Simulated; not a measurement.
Records of electronic-structure calculations. Some values are withheld and marked by numbers in brackets.

```json
{"subject": "Magnetic state of MgCr2O4 from several starts", "lattice_ang": [[0.0, 4.1644, 4.1644], [4.1644, 0.0, 4.1644], [4.1644, 4.1644, 0.0]], "atoms": [["Mg", 0.0, 0.0, 0.0], ["Mg", 0.25, 0.25, 0.25], ["Cr", 0.625, 0.625, 0.625], ["Cr", 0.125, 0.625, 0.625], ["Cr", 0.625, 0.625, 0.125], ["Cr", 0.625, 0.125, 0.625], ["O", 0.8637, 0.8637, 0.8637], ["O", 0.8411, 0.3863, 0.3863], ["O", 0.8637, 0.8637, 0.4089], ["O", 0.3863, 0.8411, 0.3863], ["O", 0.4089, 0.8637, 0.8637], ["O", 0.3863, 0.3863, 0.3863], ["O", 0.8637, 0.4089, 0.8637], ["O", 0.3863, 0.3863, 0.8411]], "method": "PBE with U = 3.5 eV on Cr d; plane-wave spin-polarised DFT, collinear, default PAW files, self-consistent single point (and 2 further levels or steps)", "program": "unnamed code", "settings_of_one_run": "cutoff 420 eV, 6×6×6 k-mesh, Fermi-Dirac occupations, smearing width 0.1 eV, start orbitals atoms", "cost": "5 runs, 30 min in all on 4 threads of Arm Neoverse V2, shared host (the runs of this entry)", "notes": "In doubt: warnings of the run leave room for a lower electronic state (in some of the runs), so energies may not be the lowest and differences between runs may mislead. The program’s warnings: symmetry narrowed by occupation matrices. Functional: PBE with U = 3.5 eV on Cr d. The cell is a database entry; whether it is the phase that this substance takes at low temperature was not checked, so the results belong to this structure alone", "results": {"lowest_state_found": "antiferromagnetic (initial antiferro ++−−)", "largest_site_moment_in_that_state": "[2]", "net_moment_a_cell_in_that_state": "0 μB", "next_state": "[1]"}}
```

Q: Give the missing entries.

[1] next state (MgCr2O4): ferrimagnetic, 4.10 meV a magnetic atom higher. Of the runs that finished, the antiferromagnetic state from the start «antiferro ++−−» lies lowest, with moments up to 2.44 μB, 4.1 meV a magnetic atom below the next, a ferrimagnetic state.
[2] largest site moment in that state (MgCr2O4): 2.44 μB. Of the runs that finished, the antiferromagnetic state from the start «antiferro ++−−» lies lowest, with moments up to 2.44 μB, 4.1 meV a magnetic atom below the next, a ferrimagnetic state.

[Logs and program files are shortened in this print: banners, set-up blocks, solver, clock and traceback lines can be left out without a mark of their own.]

[Logs are printed without paths, hosts, clocks, repeated set-up lines and the standing remarks that a program may print on its own settings, such as how far it seeks lower states.]

[Hosts, paths, dates, database ids (printed as entryN), source tags and the programs' standing remarks are cut or masked in the printed files.]

[Where a cell is said to come from a database of computed structures, the database is the Materials Project.]
